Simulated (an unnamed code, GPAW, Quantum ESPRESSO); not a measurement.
# Bands by layer and vacuum level of monolayer GaS, part 6 of 9

How far below the vacuum do the levels of monolayer GaS lie, and where along the normal do they sit?

unnamed code, Quantum ESPRESSO 7.5 and GPAW 26.7.0; DFT, LDA, plane-wave PAW, default files, scalar-relativistic (the session's first sound run).

So far. Step 4 (Bands by layer): The largest force component on a free atom is 0.084 eV/Å. The relaxation held a dispersion term that this run leaves out, so the two needn't agree; the term doesn't enter the levels.

## 8. Quantum ESPRESSO: bands

Level of this step: DFT, LDA, plane waves, ultrasoft GBRV pseudopotentials, scalar-relativistic (Quantum ESPRESSO).

The bands are solved at chosen points on the fixed potential, and their plane-wave coefficients give each state's share by layer.

Input file bands.in:

```
&control
  calculation = 'bands'
  prefix = 'pes'
  outdir = './tmp'
  pseudo_dir = './pp'
  verbosity = 'high'
/
&system
  ibrav = 0
  nat = 4
  ntyp = 2
  ecutwfc = 40.0
  ecutrho = 200.0
  occupations = 'smearing'
  nbnd = 33
  smearing = 'fd'
  degauss = 0.00147
/
&electrons
  conv_thr = 2.4e-08
  mixing_beta = 0.3
  electron_maxstep = 120
  mixing_mode = 'local-TF'
  diago_full_acc = .true.
/
ATOMIC_SPECIES
S 32.0600 s_lda_v1.4.uspp.F.UPF
Ga 69.7230 ga_lda_v1.4.uspp.F.UPF
CELL_PARAMETERS angstrom
 3.603648694 0.000000000 0.000000000
 -1.801824347 3.120851315 0.000000000
 0.000000000 0.000000000 19.567396309
ATOMIC_POSITIONS crystal
S 0.333333333 0.666666667 0.613844473
Ga 0.666666667 0.333333333 0.560954771
Ga 0.666666667 0.333333333 0.439045229
S 0.000000000 0.000000000 0.386155527
K_POINTS crystal
48
 0.33333333 0.33333333 0.00000000 1
 0.31666667 0.31666667 0.00000000 1
 0.30000000 0.30000000 0.00000000 1
 0.28333333 0.28333333 0.00000000 1
 0.26666667 0.26666667 0.00000000 1
 0.25000000 0.25000000 0.00000000 1
 ! [... 40 more points ...]
 0.36666667 0.26666667 0.00000000 1
 0.35000000 0.30000000 0.00000000 1
```

Started as:

```sh
> OMP_NUM_THREADS=1 mpirun -n 4 pw.x -nk 4 -in bands.in > bands.out
```

The program printed:

```text
[banner, memory and clock lines left out]
Program PWSCF v.7.5 starts

          URL

     Atomic positions and unit cell read from directory:
     ./tmp/pes.save/

     Message from routine setup:
     using ibrav=0 with symmetry is DISCOURAGED, use correct ibrav instead

     G-vector sticks info

     bravais-lattice index     =            0
     lattice parameter (alat)  =       6.8099  a.u.
     unit-cell volume          =    1485.0640 (a.u.)^3
     number of atoms/cell      =            4
     number of atomic types    =            2
     number of electrons       =        50.00
     number of Kohn-Sham states=           33
     kinetic-energy cutoff     =      40.0000  Ry
     charge density cutoff     =     200.0000  Ry
     Exchange-correlation=  SLA  PZ   NOGX NOGC
                           (   1   1   0   0   0   0   0)

     celldm(1)=   6.809909  celldm(2)=   0.000000  celldm(3)=   0.000000
     celldm(4)=   0.000000  celldm(5)=   0.000000  celldm(6)=   0.000000

     crystal axes: (cart. coord. in units of alat)
               a(1) = (   1.000000   0.000000   0.000000 )
               a(2) = (  -0.500000   0.866025   0.000000 )
               a(3) = (   0.000000   0.000000   5.429885 )

     reciprocal axes: (cart. coord. in units 2 pi/alat)
               b(1) = (  1.000000  0.577350 -0.000000 )
               b(2) = (  0.000000  1.154701  0.000000 )
               b(3) = (  0.000000 -0.000000  0.184166 )

     PseudoPot. # 1 for S  read from file:
     ./pp/s_lda_v1.4.uspp.F.UPF
     Pseudo is Ultrasoft + core correction, Zval =  6.0
     Generated by new atomic code, or converted to UPF format
     Using radial grid of  907 points,  6 beta functions with:
                l(1) =   0
                l(2) =   0
                l(3) =   1
                l(4) =   1
                l(5) =   2
                l(6) =   2
     Q(r) pseudized with  8 coefficients,  rinner =    1.300   1.300   1.300
                                                       1.300   1.300

     PseudoPot. # 2 for Ga read from file:
     ./pp/ga_lda_v1.4.uspp.F.UPF
     Pseudo is Ultrasoft + core correction, Zval = 19.0
     Generated by new atomic code, or converted to UPF format
     Using radial grid of  871 points,  6 beta functions with:
                l(1) =   0
                l(2) =   0
                l(3) =   1
                l(4) =   1
                l(5) =   2
                l(6) =   2
     Q(r) pseudized with  8 coefficients,  rinner =    1.250   1.250   1.250
                                                       1.250   1.250

     atomic species   valence    mass     pseudopotential
     S                 6.00    32.06000     S ( 1.00)
     Ga               19.00    69.72300     Ga( 1.00)

     12 Sym. Ops., with inversion, found ( 6 have fractional translation)

                                    s                        frac. trans.

      isym =  1     identity

 cryst.   s( 1) = (     1          0          0      )
                  (     0          1          0      )
                  (     0          0          1      )

 cart.    s( 1) = (  1.0000000  0.0000000  0.0000000 )
                  (  0.0000000  1.0000000  0.0000000 )
                  (  0.0000000  0.0000000  1.0000000 )

      isym =  2     180 deg rotation - cart. axis [1,0,0]

 cryst.   s( 2) = (     1          0          0      )    f =( -0.3333333 )
                  (    -1         -1          0      )       (  0.3333333 )
                  (     0          0         -1      )       (  0.0000000 )

 cart.    s( 2) = (  1.0000000  0.0000000  0.0000000 )    f =( -0.5000000 )
                  (  0.0000000 -1.0000000  0.0000000 )       (  0.2886751 )
                  (  0.0000000  0.0000000 -1.0000000 )       (  0.0000000 )

      isym =  3     120 deg rotation - cryst. axis [0,0,1]

 cryst.   s( 3) = (     0          1          0      )
                  (    -1         -1          0      )
                  (     0          0          1      )

 cart.    s( 3) = ( -0.5000000 -0.8660254  0.0000000 )
                  (  0.8660254 -0.5000000  0.0000000 )
                  (  0.0000000  0.0000000  1.0000000 )

      isym =  4     120 deg rotation - cryst. axis [0,0,-1]

 cryst.   s( 4) = (    -1         -1          0      )
                  (     1          0          0      )
                  (     0          0          1      )

 cart.    s( 4) = ( -0.5000000  0.8660254  0.0000000 )
                  ( -0.8660254 -0.5000000  0.0000000 )
                  (  0.0000000  0.0000000  1.0000000 )

      isym =  5     180 deg rotation - cryst. axis [0,1,0]

 cryst.   s( 5) = (    -1         -1          0      )    f =( -0.3333333 )
                  (     0          1          0      )       (  0.3333333 )
                  (     0          0         -1      )       (  0.0000000 )

 cart.    s( 5) = ( -0.5000000 -0.8660254  0.0000000 )    f =( -0.5000000 )
                  ( -0.8660254  0.5000000  0.0000000 )       (  0.2886751 )
                  (  0.0000000  0.0000000 -1.0000000 )       (  0.0000000 )

      isym =  6     180 deg rotation - cryst. axis [1,1,0]

 cryst.   s( 6) = (     0          1          0      )    f =( -0.3333333 )
                  (     1          0          0      )       (  0.3333333 )
                  (     0          0         -1      )       (  0.0000000 )

 cart.    s( 6) = ( -0.5000000  0.8660254  0.0000000 )    f =( -0.5000000 )
                  (  0.8660254  0.5000000  0.0000000 )       (  0.2886751 )
                  (  0.0000000  0.0000000 -1.0000000 )       (  0.0000000 )

      isym =  7     inversion

 cryst.   s( 7) = (    -1          0          0      )    f =( -0.3333333 )
                  (     0         -1          0      )       (  0.3333333 )
                  (     0          0         -1      )       (  0.0000000 )

 cart.    s( 7) = ( -1.0000000  0.0000000  0.0000000 )    f =( -0.5000000 )
                  (  0.0000000 -1.0000000  0.0000000 )       (  0.2886751 )
                  (  0.0000000  0.0000000 -1.0000000 )       (  0.0000000 )

      isym =  8     inv. 180 deg rotation - cart. axis [1,0,0]

 cryst.   s( 8) = (    -1          0          0      )
                  (     1          1          0      )
                  (     0          0          1      )

 cart.    s( 8) = ( -1.0000000  0.0000000  0.0000000 )
                  (  0.0000000  1.0000000  0.0000000 )
                  (  0.0000000  0.0000000  1.0000000 )

      isym =  9     inv. 120 deg rotation - cryst. axis [0,0,1]

 cryst.   s( 9) = (     0         -1          0      )    f =( -0.3333333 )
                  (     1          1          0      )       (  0.3333333 )
[...]
k(    1) = (   0.3333333   0.5773503   0.0000000), wk =   0.0416667
        k(    2) = (   0.3166667   0.5484828   0.0000000), wk =   0.0416667
        k(    3) = (   0.3000000   0.5196152   0.0000000), wk =   0.0416667
        k(    4) = (   0.2833333   0.4907477   0.0000000), wk =   0.0416667
        k(    5) = (   0.2666667   0.4618802   0.0000000), wk =   0.0416667
        k(    6) = (   0.2500000   0.4330127   0.0000000), wk =   0.0416667
        k(    7) = (   0.2333333   0.4041452   0.0000000), wk =   0.0416667
        k(    8) = (   0.2166667   0.3752777   0.0000000), wk =   0.0416667
        k(    9) = (   0.2000000   0.3464102   0.0000000), wk =   0.0416667
        k(   10) = (   0.1833333   0.3175426   0.0000000), wk =   0.0416667
        k(   11) = (   0.1666667   0.2886751   0.0000000), wk =   0.0416667
        k(   12) = (   0.1500000   0.2598076   0.0000000), wk =   0.0416667
        k(   13) = (   0.1333333   0.2309401   0.0000000), wk =   0.0416667
        k(   14) = (   0.1166667   0.2020726   0.0000000), wk =   0.0416667
        k(   15) = (   0.1000000   0.1732051   0.0000000), wk =   0.0416667
        k(   16) = (   0.0833333   0.1443376   0.0000000), wk =   0.0416667
[...]
cryst. coord.
[...]
k(   41) = (   0.4666667   0.0666667   0.0000000), wk =   0.0416667
        k(   42) = (   0.4500000   0.1000000   0.0000000), wk =   0.0416667
        k(   43) = (   0.4333333   0.1333333   0.0000000), wk =   0.0416667
        k(   44) = (   0.4166667   0.1666667   0.0000000), wk =   0.0416667
        k(   45) = (   0.4000000   0.2000000   0.0000000), wk =   0.0416667
        k(   46) = (   0.3833333   0.2333333   0.0000000), wk =   0.0416667
        k(   47) = (   0.3666667   0.2666667   0.0000000), wk =   0.0416667
        k(   48) = (   0.3500000   0.3000000   0.0000000), wk =   0.0416667

     Dense  grid:    71063 G-vectors     FFT dimensions: (  36,  36, 180)

     Smooth grid:    50843 G-vectors     FFT dimensions: (  27,  27, 150)

     The potential is recalculated from file :
     ./tmp/pes.save/charge-density

     negative rho (up, down):  3.413E-04 0.000E+00
     Starting wfcs are   32 randomized atomic wfcs +    1 random wfcs

     Band Structure Calculation
     Davidson diagonalization with overlap

     Computing kpt #:     1  of    12 on this pool

     Computing kpt #:     2  of    12 on this pool

     Computing kpt #:     3  of    12 on this pool

     Computing kpt #:     4  of    12 on this pool

     Computing kpt #:     5  of    12 on this pool

     Computing kpt #:     6  of    12 on this pool

     Computing kpt #:     7  of    12 on this pool

     Computing kpt #:     8  of    12 on this pool

     Computing kpt #:     9  of    12 on this pool

     Computing kpt #:    10  of    12 on this pool

     Computing kpt #:    11  of    12 on this pool

     Computing kpt #:    12  of    12 on this pool

     ethr =  4.80E-11,  avg # of iterations = 67.0

     End of band structure calculation

          k = 0.3333 0.5774 0.0000 (  6339 PWs)   bands (ev):

   -94.7920 -94.7920 -94.7904 -94.7904 -94.7611 -94.7404 -16.0079 -16.0079
   -15.8541 -15.7289 -15.7289 -15.6214 -15.6214 -15.5339 -15.5339 -15.3666
   -12.9159 -12.9159  -8.4321  -7.4575  -5.7083  -5.7083  -3.4293  -3.4293
    -2.9506   2.0371   2.0371   2.5342   5.6129   6.3031   6.3031   6.3187
     7.0804

          k = 0.3167 0.5485 0.0000 (  6361 PWs)   bands (ev):

   -94.7921 -94.7920 -94.7905 -94.7904 -94.7611 -94.7404 -16.0102 -16.0052
   -15.8541 -15.7328 -15.7245 -15.6246 -15.6183 -15.5378 -15.5300 -15.3668
   -12.9371 -12.9160  -8.4275  -7.4585  -5.6814  -5.6708  -3.5290  -3.3977
    -2.8924   2.0110   2.0640   2.5541   5.5303   6.0921   6.2513   6.4407
     7.0157

          k = 0.3000 0.5196 0.0000 (  6353 PWs)   bands (ev):

   -94.7921 -94.7919 -94.7905 -94.7904 -94.7612 -94.7404 -16.0117 -16.0018
   -15.8542 -15.7360 -15.7202 -15.6276 -15.6159 -15.5416 -15.5264 -15.3675
   -12.9833 -12.9378  -8.4069  -7.4500  -5.6001  -5.5723  -3.7060  -3.3800
    -2.7620   2.0192   2.0628   2.6115   5.3575   5.8371   6.1581   6.3615
     7.0048

          k = 0.2833 0.4907 0.0000 (  6345 PWs)   bands (ev):

   -94.7921 -94.7919 -94.7904 -94.7903 -94.7611 -94.7405 -16.0123 -15.9976
   -15.8544 -15.7385 -15.7161 -15.6305 -15.6141 -15.5451 -15.5229 -15.3690
   -13.0560 -12.9836  -8.3620  -7.4163  -5.4728  -5.4266  -3.9100  -3.3790
    -2.6043   2.0504   2.0612   2.6867   5.1630   5.5959   6.0543   6.1112
     7.1730

          k = 0.2667 0.4619 0.0000 (  6345 PWs)   bands (ev):

[...]
7.0599

          k = 0.2500 0.4330 0.0000 (  6345 PWs)   bands (ev):

[...]
6.8565

          k = 0.2333 0.4041 0.0000 (  6351 PWs)   bands (ev):

[...]
6.6279

          k = 0.2167 0.3753 0.0000 (  6345 PWs)   bands (ev):

[...]
6.4044

          k = 0.2000 0.3464 0.0000 (  6337 PWs)   bands (ev):

[...]
6.2082

          k = 0.1833 0.3175 0.0000 (  6323 PWs)   bands (ev):

[...]
6.0663

          k = 0.1667 0.2887 0.0000 (  6327 PWs)   bands (ev):

[...]
6.0116

          k = 0.1500 0.2598 0.0000 (  6327 PWs)   bands (ev):

[...]
6.0069

          k = 0.1333 0.2309 0.0000 (  6323 PWs)   bands (ev):

[...]
5.9377

          k = 0.1167 0.2021 0.0000 (  6333 PWs)   bands (ev):

[...]
5.8249

          k = 0.1000 0.1732 0.0000 (  6309 PWs)   bands (ev):

[...]
5.6846

          k = 0.0833 0.1443 0.0000 (  6301 PWs)   bands (ev):

[...]
5.4698

[...]
k = 0.4667 0.3464 0.0000 (  6380 PWs)   bands (ev):

[...]
7.5113

          k = 0.4500 0.3753 0.0000 (  6364 PWs)   bands (ev):

[...]
7.6968

          k = 0.4333 0.4041 0.0000 (  6372 PWs)   bands (ev):

[...]
7.8419

          k = 0.4167 0.4330 0.0000 (  6373 PWs)   bands (ev):

[...]
7.7463

          k = 0.4000 0.4619 0.0000 (  6351 PWs)   bands (ev):

[...]
7.5833

          k = 0.3833 0.4907 0.0000 (  6353 PWs)   bands (ev):

[...]
7.3898

          k = 0.3667 0.5196 0.0000 (  6357 PWs)   bands (ev):

   -94.7921 -94.7920 -94.7905 -94.7903 -94.7612 -94.7404 -16.0123 -16.0026
   -15.8540 -15.7373 -15.7187 -15.6286 -15.6144 -15.5421 -15.5260 -15.3672
   -12.9658 -12.9330  -8.4319  -7.4854  -5.5775  -5.5624  -3.5480  -3.5188
    -2.7821   1.8865   2.2242   2.5482   5.1049   5.8825   6.2056   6.2807
     7.2075

          k = 0.3500 0.5485 0.0000 (  6361 PWs)   bands (ev):

   -94.7921 -94.7920 -94.7904 -94.7904 -94.7612 -94.7405 -16.0103 -16.0053
   -15.8541 -15.7332 -15.7241 -15.6249 -15.6180 -15.5379 -15.5299 -15.3668
   -12.9340 -12.9162  -8.4307  -7.4632  -5.6744  -5.6733  -3.4710  -3.4539
    -2.8944   1.9732   2.1065   2.5452   5.4869   6.1036   6.3241   6.3270
     7.1010

     XML data file, pseudopotentials, collected wavefunctions

```

A(k,E), total over k along the path and E. Zero: valence-band maximum.

Values in eV⁻¹, 12 rows by 16 columns, each cell a mean:
```
0.0 0.4 1.7 1.6 1.9 3.1 3.8 3.3 3.1 1.9 1.2 1.1 1.0 0.4 0.6 0.1
0.1 0.4 0.9 1.2 1.7 1.7 1.8 1.7 1.1 0.6 0.1 0.1 0.1 0.6 0.5 0.1
2.8 2.3 2.0 1.7 1.9 1.1 0.9 1.0 1.1 1.2 1.5 1.1 0.6 1.1 2.0 2.7
0.1 0.1 0.1 0.0 0.1 0.8 0.8 1.0 0.9 1.0 1.1 1.8 2.1 1.5 0.6 0.1
0.0 0.0 0.0 0.0 0.0 0.0 0.2 0.1 0.0 0.0 0.0 0.1 0.1 0.0 0.0 0.0
0.0 0.0 0.0 0.2 0.8 0.8 0.3 0.6 0.9 0.3 0.1 0.0 0.0 0.0 0.0 0.0
0.1 0.6 0.8 0.7 0.2 0.5 2.4 1.2 0.3 0.7 1.0 1.0 0.8 0.7 0.4 0.1
2.3 1.2 0.6 0.6 1.9 3.0 1.8 2.7 2.3 1.7 1.4 0.8 0.6 0.4 1.0 2.3
0.4 1.0 2.0 2.6 1.8 0.5 0.2 0.2 1.3 1.4 1.4 2.4 3.4 3.0 1.4 0.3
1.5 1.8 1.1 1.1 1.0 0.9 0.9 0.9 0.8 1.0 0.9 0.5 0.1 0.4 1.7 1.5
0.6 0.1 0.4 0.7 0.0 0.0 0.0 0.0 0.0 0.4 0.6 0.0 0.0 0.0 0.1 0.5
0.9 0.9 0.9 0.9 1.0 0.9 0.7 0.9 0.9 1.0 1.1 0.9 0.8 0.8 0.9 0.8
```
Columns: k along the path (Å⁻¹) from 0 to 2.75; rows upwards: E (eV) from -6.41 to 6.25.

Peaks of A(k,E) at the labelled points: for each region the eleven nearest the zero at most, each over 6 % of that point's highest, and the highest may be left out; weight and spread sum the levels within three half widths or 0.3 eV, so near peaks share levels. Peaks of the spectral function, the first 40 of 78 rows:

| point | weight on | E (eV) | A (1/eV) | weight near the peak | rms spread of levels (eV) |
| --- | --- | --- | --- | --- | --- |
| K | total | -6.07 | 6.371 | 1 | 0 |
| K | total | -4.33 | 12.48 | 2 | 0 |
| K | total | -2.05 | 12.61 | 2 | 0 |
| K | total | -1.57 | 6.45 | 1 | 0 |
| K | total | 3.43 | 12.54 | 2 | 0 |
| K | total | 3.91 | 6.266 | 1 | 0 |
| K | top | -6.07 | 2.88 | 0.452 | 0 |
| K | top | -4.33 | 5.398 | 0.865 | 0 |
| K | top | -2.05 | 5.19 | 0.826 | 0 |
| K | top | -1.57 | 1.484 | 0.226 | 0 |
| K | top | 3.43 | 3.058 | 0.486 | 0 |
| K | top | 3.91 | 2.192 | 0.352 | 0 |
| K | middle | -6.07 | 0.611 | 0.096 | 0 |
| K | middle | -4.33 | 1.684 | 0.27 | 0 |
| K | middle | -2.05 | 2.224 | 0.349 | 0 |
| K | middle | -1.57 | 3.482 | 0.548 | 0 |
| K | middle | 3.43 | 6.425 | 1.027 | 0 |
| K | middle | 3.91 | 1.881 | 0.296 | 0 |
| Γ | total | -6.23 | 6.37 | 1 | 0 |
| Γ | total | -3.33 | 6.224 | 1 | 0 |
| Γ | total | -1.15 | 15.8 | 4 | 0.044 |
| Γ | total | -1.07 | 16.06 | 4 | 0.044 |
| Γ | total | -0.13 | 6.368 | 1 | 0 |
| Γ | total | 2.11 | 6.285 | 1 | 0 |
| Γ | total | 3.23 | 6.404 | 1 | 0 |
| Γ | total | 4.93 | 12.51 | 2 | 0 |
| Γ | total | 5.75 | 12.36 | 2 | 0.008 |
| Γ | total | 6.15 | 12.95 | 2 | 0 |
| Γ | top | -6.23 | 1.345 | 0.211 | 0 |
| Γ | top | -3.33 | 2.556 | 0.411 | 0 |
| Γ | top | -1.15 | 7.491 | 1.907 | 0.044 |
| Γ | top | -1.07 | 7.691 | 1.907 | 0.044 |
| Γ | top | -0.13 | 2.404 | 0.376 | 0 |
| Γ | top | 2.11 | 2.715 | 0.432 | 0 |
| Γ | top | 3.23 | 2.841 | 0.444 | 0 |
| Γ | top | 4.93 | 4.006 | 0.64 | 0 |
| Γ | top | 5.75 | 4.211 | 0.685 | 0.008 |
| Γ | top | 6.15 | 5.3 | 0.821 | 0 |
| Γ | middle | -6.23 | 3.68 | 0.578 | 0 |
| Γ | middle | -3.33 | 1.11 | 0.179 | 0 |

Levels are drawn here with a half width of 0.05 eV, so heights of A(k,E) don't compare between steps with other widths.

(Part 6 of 9 ends here.)

[Logs are printed without paths, hosts, clocks, repeated set-up lines and the standing remarks that a program may print on its own settings, such as how far it seeks lower states.]

[Hosts, paths, dates, database ids (printed as entryN), source tags and the programs' standing remarks are cut or masked in the printed files.]

[Maps of the electrostatic potential energy from the unnamed code leave out the sawtooth potential of an applied field or a dipole correction, so their vacuum need not be flat; work functions include it.]
